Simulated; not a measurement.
# Calculated records

Some values are withheld and marked by numbers in brackets.

```cif
data_alni
_symmetry_space_group_name_H-M 'P 1'
_symmetry_Int_Tables_number 1
_cell_length_a 2.8810
_cell_length_b 4.0743
_cell_length_c 26.1859
_cell_angle_alpha 90.000
_cell_angle_beta 90.000
_cell_angle_gamma 90.000
_cell_volume 307.38
loop_
_atom_site_label
_atom_site_type_symbol
_atom_site_fract_x
_atom_site_fract_y
_atom_site_fract_z
_atom_site_occupancy
Al1 Al 0.00000 0.00000 0.69581 1
Ni2 Ni 0.50000 0.50000 0.68854 1
Al3 Al 0.00000 0.50000 0.61572 1
Ni4 Ni 0.50000 0.00000 0.61527 1
Al5 Al 0.00000 0.00000 0.53890 1
Ni6 Ni 0.50000 0.50000 0.53890 1
Al7 Al 0.00000 0.50000 0.46110 1
Ni8 Ni 0.50000 0.00000 0.46110 1
Al9 Al 0.00000 0.00000 0.38428 1
Ni10 Ni 0.50000 0.50000 0.38473 1
Al11 Al 0.00000 0.50000 0.30419 1
Ni12 Ni 0.50000 0.00000 0.31146 1
_calc_subject 'The (110) face of CsCl-type AlNi (12-atom slab): surface electronic structure'
_calc_method 'DFT, PBEsol, plane-wave PAW, scalar-relativistic; PAW set soft_1'
_calc_program 'unnamed code'
_calc_settings_of_one_run 'cutoff 420 eV, 14×10×1 k-mesh, Fermi-Dirac occupations, smearing width 0.05 eV, collinear spin, photon energies (21.2, 150, 1486.7, 5950, 8047.8) eV, gaussian fwhm 0.15 eV, lorentzian fwhm at zero 0.2 eV, sample temperature 20 K, light linear, analyser angle 10 deg from the beam (unpolarised) or the polarisation (linear), emission gaussian fwhm 0.2 eV, emission angle 30 deg from the normal, DOS method Gaussian, spectral half width 0.2 eV, supercell matrix ([1, 0, 0], [0, 1, 0], [0, 0, 1]), primitive lattice ([2.881, 0.0, 0.0], [0.0, 4.074349, 0.0], [0.0, 0.0, 26.185873]) Å, paw, PAW set soft 1, starting moments 0 1 0 1 0 1 0 1 0 1 0 1 μB'
_calc_cost '2 runs, 1.9 min in all on 4 threads of Intel Xeon 6975P-C (Granite Rapids), shared host (the runs of this entry)'
_calc_work_function '[1]'
_calc_ni_3d_centre_of_the_filled_part_above_minus_10_ev_from_the_plotted_curve_layer_1 '-1.96 eV'
_calc_ni_3d_centre_of_the_filled_part_above_minus_10_ev_from_the_plotted_curve_layer_3 '-2.37 eV'
_calc_ni_3d_centre_of_the_filled_part_above_minus_10_ev_from_the_plotted_curve_middle '-2.37 eV'
```

Q: Give the missing entries.

[1] work function (AlNi): 4.84 eV. The Fermi level of the (110) face of CsCl-type AlNi (12-atom slab) lies 4.84 eV below the vacuum.

[Logs are printed without paths, hosts, clocks, repeated set-up lines and the standing remarks that a program may print on its own settings, such as how far it seeks lower states.]

[Hosts, paths, dates, database ids (printed as entryN), source tags and the programs' standing remarks are cut or masked in the printed files.]

[Maps of the electrostatic potential energy from the program leave out the sawtooth potential of an applied field or a dipole correction, so their vacuum need not be flat; work functions include it.]
